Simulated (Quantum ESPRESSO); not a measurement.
# InP (F-43m): converging a phonon run

Aim: how the phonons of InP (F-43m) move with one setting, and at what cost.

Method: DFT LDA, scalar-relativistic, plane waves, PseudoDojo norm-conserving pseudopotentials, in Quantum ESPRESSO 7.5.

The experiments to compare with:

“Effect of the Indentation Load on the Raman Spectra of the InP Crystal” (2022, pmc:9331096) reports for InP, zinc blende (B3), by confocal micro-Raman, 532 nm (undoped (001) wafer, vertical gradient freeze, not indented): Raman mode (TO) 306.9 ± 0.3 cm⁻¹ [TO mode is forbidden in backscattering from a (001) surface, so the line is weak].

Most raw output is cut from this account.

The database entry behind the starting cell differs from later determinations by our own check (0.1 to 0.3 % short, probably kX units), so it need not match the best structure at ambient conditions.

### Step 1. The starting structure

It takes space group F-43m (No. 216, cubic). Conventional cell: a = 5.861 Å, b = 5.861 Å, c = 5.861 Å, α = 90.00°, β = 90.00°, γ = 90.00°. Nearest to In lie 4 P at 2.54 Å. Nearest to P lie 4 In at 2.54 Å. Farther neighbours are not listed.

### Step 2. A first look

Before anything dear is run, a loose run with smearing shows whether this is a metal and how far the cell is from rest.

Contents of probe.in:

```
&CONTROL
  calculation = 'scf'
  prefix      = 'x'
  outdir      = './tmp'
  pseudo_dir  = './pseudo'
  tprnfor     = .true.
  tstress     = .true.
  verbosity   = 'high'
/
&SYSTEM
  ibrav       = 2
  celldm(1)   = 11.07568482
  nat         = 2
  ntyp        = 2
  ecutwfc     = 77.0
  occupations = 'smearing'
  smearing    = 'gaussian'
  degauss     = 0.01
/
&ELECTRONS
  conv_thr         = 1.0d-07
  mixing_beta      = 0.7
  electron_maxstep = 100
/
ATOMIC_SPECIES
 In    114.8180  In.upf
 P      30.9738  P.upf
ATOMIC_POSITIONS crystal
 In     0.000000000   0.000000000   0.000000000
 P      0.250000000   0.250000000   0.250000000
K_POINTS automatic
 6 6 6 0 0 0
```

On the command line:

```bash
OMP_NUM_THREADS=1 mpirun -n 8 pw.x -nk 8 -in probe.in > probe.out
```

Wall time 2.5 s (8 MPI ranks of Arm Neoverse V1, shared host).

Read from the output:

- volume per atom: 25.17 Å³
- pressure: -1.392 GPa
- gap on the k-mesh: 0.4830 eV

A gap of 0.48 eV opens on this mesh, so the crystal is taken as an insulator; the start stands at -1.4 GPa.

### Step 3. Relaxation

The relaxation runs at a cutoff a fifth above that of the response, since stress converges more slowly with the basis than frequencies do. Forces and stress are brought to rest with tight thresholds.

Contents of relax.in:

```
&CONTROL
  calculation   = 'vc-relax'
  prefix        = 'x'
  outdir        = './tmp'
  pseudo_dir    = './pseudo'
  tprnfor       = .true.
  tstress       = .true.
  forc_conv_thr = 2.0d-05
  etot_conv_thr = 1.0d-07
  nstep         = 40
/
&SYSTEM
  ibrav       = 2
  celldm(1)   = 11.07568482
  nat         = 2
  ntyp        = 2
  ecutwfc     = 92
  occupations = 'fixed'
  nbnd        = 11
/
&ELECTRONS
  conv_thr         = 1.0d-11
  mixing_beta      = 0.7
  electron_maxstep = 100
/
&IONS
/
&CELL
  press_conv_thr = 0.2
/
ATOMIC_SPECIES
 In    114.8180  In.upf
 P      30.9738  P.upf
ATOMIC_POSITIONS crystal
 In     0.000000000   0.000000000   0.000000000
 P      0.250000000   0.250000000   0.250000000
K_POINTS automatic
 10 10 10 0 0 0
```

On the command line:

```bash
OMP_NUM_THREADS=1 mpirun -n 8 pw.x -nk 8 -in relax.in > relax.out
```

It took 34 s on 8 MPI ranks; 4.5 min of CPU time.

Step by step:

| step | energy less that of the first step (eV) | largest force (eV/Å) | pressure (GPa) | volume (Å³) |
| --- | --- | --- | --- | --- |
| 1 | 0.0000 | 0.0000 | -1.34 | 50.33 |
| 2 | -0.0024 | 0.0000 | -0.89 | 49.99 |
| 3 | -0.0041 | 0.0000 | -0.18 | 49.48 |
| 4 | -0.0042 | 0.0000 | 0.00 | 49.35 |
| 5 | -0.0042 | 0.0000 | 0.00 | 49.35 |
| 6 | -0.0042 | 0.0000 | 0.00 | 49.35 |

| conventional cell, symmetrised | before | after | change |
| --- | --- | --- | --- |
| a (Å) | 5.861 | 5.823 | -0.7 % |
| b (Å) | 5.861 | 5.823 | -0.7 % |
| c (Å) | 5.861 | 5.823 | -0.7 % |
| volume (Å³/atom) | 25.17 | 24.67 | -2.0 % |

Final coordinates:

```xyz
2
Lattice="-2.9113 0.0000 2.9113 0.0000 2.9113 2.9113 -2.9113 2.9113 0.0000" Properties=species:S:1:pos:R:3 pbc="T T T"
In    0.0000    0.0000    0.0000
P    -1.4556    1.4556    1.4556
```

The last row of the table of steps is pw.x's closing run on a basis chosen anew for the final cell, so its energy can jump.

This step gave:

```
volume per atom   : 24.67 Å³
pressure          : 0.004 GPa
gap on the k-mesh : 0.5949 eV
```

The volume changes by -2.0 % from the cell with which this run began.

### Step 4. Ground state

The response is built on this ground state, so it is converged far tighter than an energy would need. With a gap, occupations are fixed, which also allows the response to an electric field.

Contents of scf.in:

```
&CONTROL
  calculation = 'scf'
  prefix      = 'x'
  outdir      = './tmp'
  pseudo_dir  = './pseudo'
  tprnfor     = .true.
  tstress     = .true.
/
&SYSTEM
  ibrav       = 2
  celldm(1)   = 11.0029994
  nat         = 2
  ntyp        = 2
  ecutwfc     = 77.0
  occupations = 'fixed'
  nbnd        = 11
/
&ELECTRONS
  conv_thr         = 1.0d-12
  mixing_beta      = 0.7
  electron_maxstep = 100
/
ATOMIC_SPECIES
 In    114.8180  In.upf
 P      30.9738  P.upf
ATOMIC_POSITIONS crystal
 In     0.000000000   0.000000000   0.000000000
 P      0.250000000   0.250000000   0.250000000
K_POINTS automatic
 12 12 12 0 0 0
```

On the command line:

```bash
OMP_NUM_THREADS=1 mpirun -n 8 pw.x -nk 8 -in scf.in > scf.out
```

It took 10 s on 8 MPI ranks.

Numbers from this step:

* gap on the k-mesh: 0.5952 eV

The cell stands at 0.004 GPa, close enough for phonons.

### Step 5. Zone-centre response

At q = 0 one unit cell holds all displacements; symmetry groups them into irreducible representations that are solved one by one. The response to a field gives ε∞ and the Born charges, which polar modes need.

Contents of ph.in:

```
phonons
&INPUTPH
  prefix = 'x'
  outdir = './tmp'
  fildyn = 'g.dyn'
  tr2_ph = 1.0d-18
  epsil  = .true.
/
0.000000000000 0.000000000000 0.000000000000
```

On the command line:

```bash
OMP_NUM_THREADS=1 mpirun -n 8 ph.x -nk 8 -in ph.in > ph.out
```

Elapsed: 3.9 min, on 8 MPI ranks.

Numbers from this step:

```yaml
miss_of_the_charge_sum_rule: 0.02249 e
largest_acoustic_frequency_at_the_zone_centre_before_the_sum_rule: 1.67 cm⁻¹
highest_optical_zone_centre_mode_no_lo_to_term: 304.2 cm⁻¹
lowest_optical_zone_centre_mode: 304.2 cm⁻¹
mean_high_frequency_dielectric_constant: 13.17
largest_born_charge_in_size_third_of_the_trace: 2.492 e
```

Born charge (rows field, columns displacement), before the sum rule (e), principal values of the symmetric part by kind of site:

| atom | atoms with these values | low | middle | high | mean |
| --- | --- | --- | --- | --- | --- |
| In1 | 1 | 2.47 | 2.47 | 2.47 | 2.47 |
| P2 | 1 | -2.49 | -2.49 | -2.49 | -2.49 |

In full for P2:

```
-2.49  0.00  0.00
 0.00 -2.49  0.00
 0.00  0.00 -2.49
```

High-frequency dielectric tensor:

```
13.17  0.00  0.00
 0.00 13.17  0.00
 0.00  0.00 13.17
```

The acoustic modes at Γ come out as far as 1.7 cm⁻¹ from zero, where they should vanish, a small numerical error; the Born charges miss their sum rule by 0.022 e, which is fair.

### Step 6. Zone-centre analysis

A rigid shift of the crystal must cost nothing, but grids and finite bases break this; the acoustic sum rule is imposed before the matrix is diagonalised again. With Born charges the intensities follow, and the static dielectric tensor.

Contents of dynmat.in:

```
&INPUT
  fildyn = 'g.dyn'
  asr    = 'simple'
  fileig = 'dynmat.eig'
  lperm  = .true.
/
```

On the command line:

```bash
dynmat.x -in dynmat.in > dynmat.out
```

Wall time 0.45 s (1 thread).

Read from the output:

* mean static dielectric constant: 15.89

Unit eigenvectors of the mass-weighted matrix after the sum rule; no LO-TO term. Modes at Γ, with each element's share of the kinetic energy:

| mode | frequency (cm⁻¹) | symmetry | In % | P % |
| --- | --- | --- | --- | --- |
| 1 | 0.0 | acoustic | 79 | 21 |
| 2 | 0.0 | acoustic | 79 | 21 |
| 3 | 0.0 | acoustic | 79 | 21 |
| 4 | 304.2 | T2 | 21 | 79 |
| 5 | 304.2 | T2 | 21 | 79 |
| 6 | 304.2 | T2 | 21 | 79 |

Displacements in mode 5 (304.2 cm⁻¹), the largest set to 1:
```
In1  0.00  0.00 -0.27
P2   0.00  0.00  1.00
```

Degenerate modes summed, no LO-TO term. Lines of the infrared spectrum (strongest = 100):

| position (cm⁻¹) | lines merged | label | IR intensity, relative |
| --- | --- | --- | --- |
| 304 | 3 | T2 | 100 |

Static dielectric tensor (ions relaxed, fixed cell):

```
15.89  0.00  0.00
 0.00 15.89  0.00
 0.00  0.00 15.89
```

The rule moves no optical mode by more than 0.1 cm⁻¹.

### Step 7. The LO-TO splitting (1 0 0)

A longitudinal polar mode sets up a macroscopic field that stiffens it; the term hangs on the direction from which q goes to zero.

Contents of dynmat.in:

```
&INPUT
  fildyn = 'g.dyn'
  asr    = 'simple'
  fileig = 'dynmat.eig'
  q(1)   = 1.0
  q(2)   = 0.0
  q(3)   = 0.0
/
```

On the command line:

```bash
dynmat.x -in dynmat.in > dynmat.out
```

The job ended after 0.45 s (1 thread).

This step gave:

```
highest mode moved by the LO-TO term : 334.1 cm⁻¹
```

Zone-centre frequencies as printed; negative means imaginary. Modes:

| mode | frequency (cm⁻¹) |
| --- | --- |
| 1 | 0 |
| 2 | 0 |
| 3 | 0 |
| 4 | 304.2 |
| 5 | 304.2 |
| 6 | 334.1 |

The field moves one mode, from 304 to 334 cm⁻¹; the others stay.

### Step 8. Self-consistent run for the response, k mesh 4×4×4

The response is a sum over the zone, so the k mesh is scanned at a fixed cell.

scf.in, as its differences from that of step 4:

```diff
@@ -29,2 +29,2 @@
 K_POINTS automatic
- 12 12 12 0 0 0
+ 4 4 4 0 0 0
```

On the command line:

```bash
OMP_NUM_THREADS=1 mpirun -n 8 pw.x -nk 8 -in scf.in > scf.out
```

It took 2.2 s on 8 MPI ranks.

### Step 9. Linear response at Γ, k mesh 4×4×4

It starts from a fresh copy of the ground state of step 8.

ph.in, as its differences from that of step 5:

```diff
@@ -4,3 +4,3 @@
   outdir = './tmp'
-  fildyn = 'g.dyn'
+  fildyn = 's.dyn'
   tr2_ph = 1.0d-18
```

On the command line:

```bash
OMP_NUM_THREADS=1 mpirun -n 8 ph.x -nk 8 -in ph.in > ph.out
```

Wall time 32 s (8 MPI ranks); 4.2 min of CPU time.

### Step 10. Self-consistent run for the response, k mesh 6×6×6

scf.in, as its differences from that of step 8:

```diff
@@ -29,2 +29,2 @@
 K_POINTS automatic
- 4 4 4 0 0 0
+ 6 6 6 0 0 0
```

On the command line:

```bash
OMP_NUM_THREADS=1 mpirun -n 8 pw.x -nk 8 -in scf.in > scf.out
```

Elapsed: 3.3 s, on 8 MPI ranks; 26 s of CPU time.

### Step 11. Linear response at Γ, k mesh 6×6×6

It starts from a fresh copy of the ground state of step 10.

ph.in is that of step 9.

On the command line:

```bash
OMP_NUM_THREADS=1 mpirun -n 8 ph.x -nk 8 -in ph.in > ph.out
```

Run time: 56 s. Hardware: 8 MPI ranks.

### Step 12. Self-consistent run for the response, k mesh 8×8×8

scf.in, as its differences from that of step 10:

```diff
@@ -29,2 +29,2 @@
 K_POINTS automatic
- 6 6 6 0 0 0
+ 8 8 8 0 0 0
```

On the command line:

```bash
OMP_NUM_THREADS=1 mpirun -n 8 pw.x -nk 8 -in scf.in > scf.out
```

Run time: 5.4 s. Hardware: 8 MPI ranks.

### Step 13. Linear response at Γ, k mesh 8×8×8

It starts from a fresh copy of the ground state of step 12.

ph.in is that of step 11.

On the command line:

```bash
OMP_NUM_THREADS=1 mpirun -n 8 ph.x -nk 8 -in ph.in > ph.out
```

Wall time 1.8 min (8 MPI ranks).

### Step 14. Self-consistent run for the response, k mesh 10×10×10

scf.in, as its differences from that of step 12:

```diff
@@ -29,2 +29,2 @@
 K_POINTS automatic
- 8 8 8 0 0 0
+ 10 10 10 0 0 0
```

On the command line:

```bash
OMP_NUM_THREADS=1 mpirun -n 8 pw.x -nk 8 -in scf.in > scf.out
```

Elapsed: 7.2 s, on 8 MPI ranks.

### Step 15. Linear response at Γ, k mesh 10×10×10

It starts from a fresh copy of the ground state of step 14.

ph.in is that of step 13.

On the command line:

```bash
OMP_NUM_THREADS=1 mpirun -n 8 ph.x -nk 8 -in ph.in > ph.out
```

Wall time 2.6 min (8 MPI ranks).

### Step 16. Zone-centre response, k mesh 12×12×12

It starts from a fresh copy of the ground state of step 4.

ph.in is that of step 15.

Wall time 3.9 min (8 MPI ranks); 31 min of CPU time.

The highest optical mode without the LO-TO term lies at 304.2 cm⁻¹, -0.0 from the run before.

### Step 17. Ground state, k mesh 14×14×14

scf.in, as its differences from that of step 14:

```diff
@@ -29,2 +29,2 @@
 K_POINTS automatic
- 10 10 10 0 0 0
+ 14 14 14 0 0 0
```

On the command line:

```bash
OMP_NUM_THREADS=1 mpirun -n 8 pw.x -nk 8 -in scf.in > scf.out
```

Wall time 15 s (8 MPI ranks).

### Step 18. Zone-centre response, k mesh 14×14×14

It starts from a fresh copy of the ground state of step 17.

ph.in is that of step 16.

On the command line:

```bash
OMP_NUM_THREADS=1 mpirun -n 8 ph.x -nk 8 -in ph.in > ph.out
```

It took 5.5 min on 8 MPI ranks; 44 min of CPU time.

The highest optical mode without the LO-TO term lies at 304.2 cm⁻¹, -0.0 from the run before.

### Step 19. Ground state, k mesh 16×16×16

scf.in, as its differences from that of step 17:

```diff
@@ -29,2 +29,2 @@
 K_POINTS automatic
- 14 14 14 0 0 0
+ 16 16 16 0 0 0
```

On the command line:

```bash
OMP_NUM_THREADS=1 mpirun -n 8 pw.x -nk 8 -in scf.in > scf.out
```

Run time: 20 s. Hardware: 8 MPI ranks; 2.6 min of CPU time.

### Step 20. Zone-centre response, k mesh 16×16×16

It starts from a fresh copy of the ground state of step 19.

ph.in is that of step 18.

On the command line:

```bash
OMP_NUM_THREADS=1 mpirun -n 8 ph.x -nk 8 -in ph.in > ph.out
```

The job ended after 8.3 min (8 MPI ranks; 66 min of CPU time).

The highest optical mode without the LO-TO term lies at 304.2 cm⁻¹, +0.0 from the run before.

### Step 21. The series together: k divisions

No sum rule. Series, by row:

| k divisions (longest) | mode 1 (cm⁻¹) | mode 2 (cm⁻¹) | mode 3 (cm⁻¹) | mode 4 (cm⁻¹) | mode 5 (cm⁻¹) | mode 6 (cm⁻¹) | mean ε∞ | pressure (GPa) | CPU time (s) |
| --- | --- | --- | --- | --- | --- | --- | --- | --- | --- |
| 4 | -0.88 | -0.88 | -0.88 | 305.9 | 305.9 | 305.9 | 73.11 | 0.19 | 268.1 |
| 6 | 1.74 | 1.74 | 1.74 | 304.5 | 304.5 | 304.5 | 28.35 | -0.01 | 469.6 |
| 8 | -1.17 | -1.17 | -1.17 | 304.3 | 304.3 | 304.3 | 18.13 | -0.01 | 884.8 |
| 10 | 0.82 | 0.82 | 0.82 | 304.2 | 304.2 | 304.2 | 14.63 | 0 | 1308 |
| 12 | 1.67 | 1.67 | 1.67 | 304.2 | 304.2 | 304.2 | 13.17 | 0 | 1931 |
| 14 | -0.95 | -0.95 | -0.95 | 304.2 | 304.2 | 304.2 | 12.47 | 0.01 | 2766 |
| 16 | 1.9 | 1.9 | 1.9 | 304.2 | 304.2 | 304.2 | 12.11 | 0.01 | 4117 |

Shifts of the modes along the series. Frequency less that of the tightest run, optical mode 1 against k divisions:

| k divisions | frequency less that of the tightest run, optical mode 1 (cm⁻¹) |
| --- | --- |
| 4.00 | 1.65 |
| 6.00 | 0.31 |
| 8.00 | 0.08 |
| 10.00 | 0.03 |
| 12.00 | 0.01 |
| 14.00 | 0 |
| 16.00 | 0 |

The optical modes lie up to 1.7 cm⁻¹ from the reference run of the series, and 0.00 cm⁻¹ in the run next to it. These are the frequencies of ph.x before the sum rule.

### Step 22. Outcome

| Quantity | Value |
| --- | --- |
| space group after relaxation | F-43m |
| volume per atom | 24.7 Å³ |
| gap on the k-mesh | 0.595 eV |
| highest optical zone-centre mode (no LO-TO term) | 304.2 cm⁻¹ |
| highest mode moved by the LO-TO term (probably not converged in the k mesh) | 334.1 cm⁻¹ |
| mean high-frequency dielectric constant (probably not converged in the k mesh) | 13.2 |
| largest Born charge in size (third of the trace) (probably not converged in the k mesh) | 2.49 e |
| mean static dielectric constant (probably not converged in the k mesh) | 15.9 |
| imaginary optical modes at the zone centre (no q mesh in this session) | none |
| shift between the two tightest values of k divisions | 0 cm⁻¹ |

The step to the tightest k divisions moves no mode (acoustic ones at Γ apart) by more than 0.05 cm⁻¹, and from k divisions 6 on these modes hold within 1 cm⁻¹ of the tightest run. Over the series in k divisions the highest listed mode runs from 304.2 to 305.9 cm⁻¹ and the CPU time spans a factor of 15. At the LDA level the optical modes of InP (F-43m) at the zone centre (no LO-TO term) lie at 304 cm⁻¹. Along the directions run, the highest mode that the macroscopic field moves lies at 334 cm⁻¹. Lattice motion raises the mean dielectric constant from 13.17 to 15.89. ε∞, the Born charges and what follows from them are probably not converged in the k mesh. The Lyddane-Sachs-Teller relation holds: (ωLO/ωTO)² is 1.21 and ε₀/ε∞ is 1.21. These are harmonic frequencies at zero temperature: anharmonic shifts and linewidths and thermal expansion are left out.

Calculation against experiment:

| quantity | measured | LDA PseudoDojo norm-conserving, Quantum ESPRESSO |
| --- | --- | --- |
| Raman mode, TO (cm⁻¹) | 306.9 | 304 (-0.9 %) |

Measured values from pmc:9331096 (2022).

Verdict: The Raman mode is off by -0.9 %: good agreement. The grades are ours: good and fair within 3 and 7 % for the Raman mode. For Raman mode the calculation has a static lattice, without zero-point motion or thermal expansion. Limits of convergence are named above.

[Host names and launcher messages were left out of these logs when they were recorded.]

[Logs are printed without paths, hosts, clocks, repeated set-up lines and the standing remarks that a program may print on its own settings, such as how far it seeks lower states.]

[Hosts, paths, dates, database ids (printed as entryN), source tags and the programs' standing remarks are cut or masked in the printed files.]
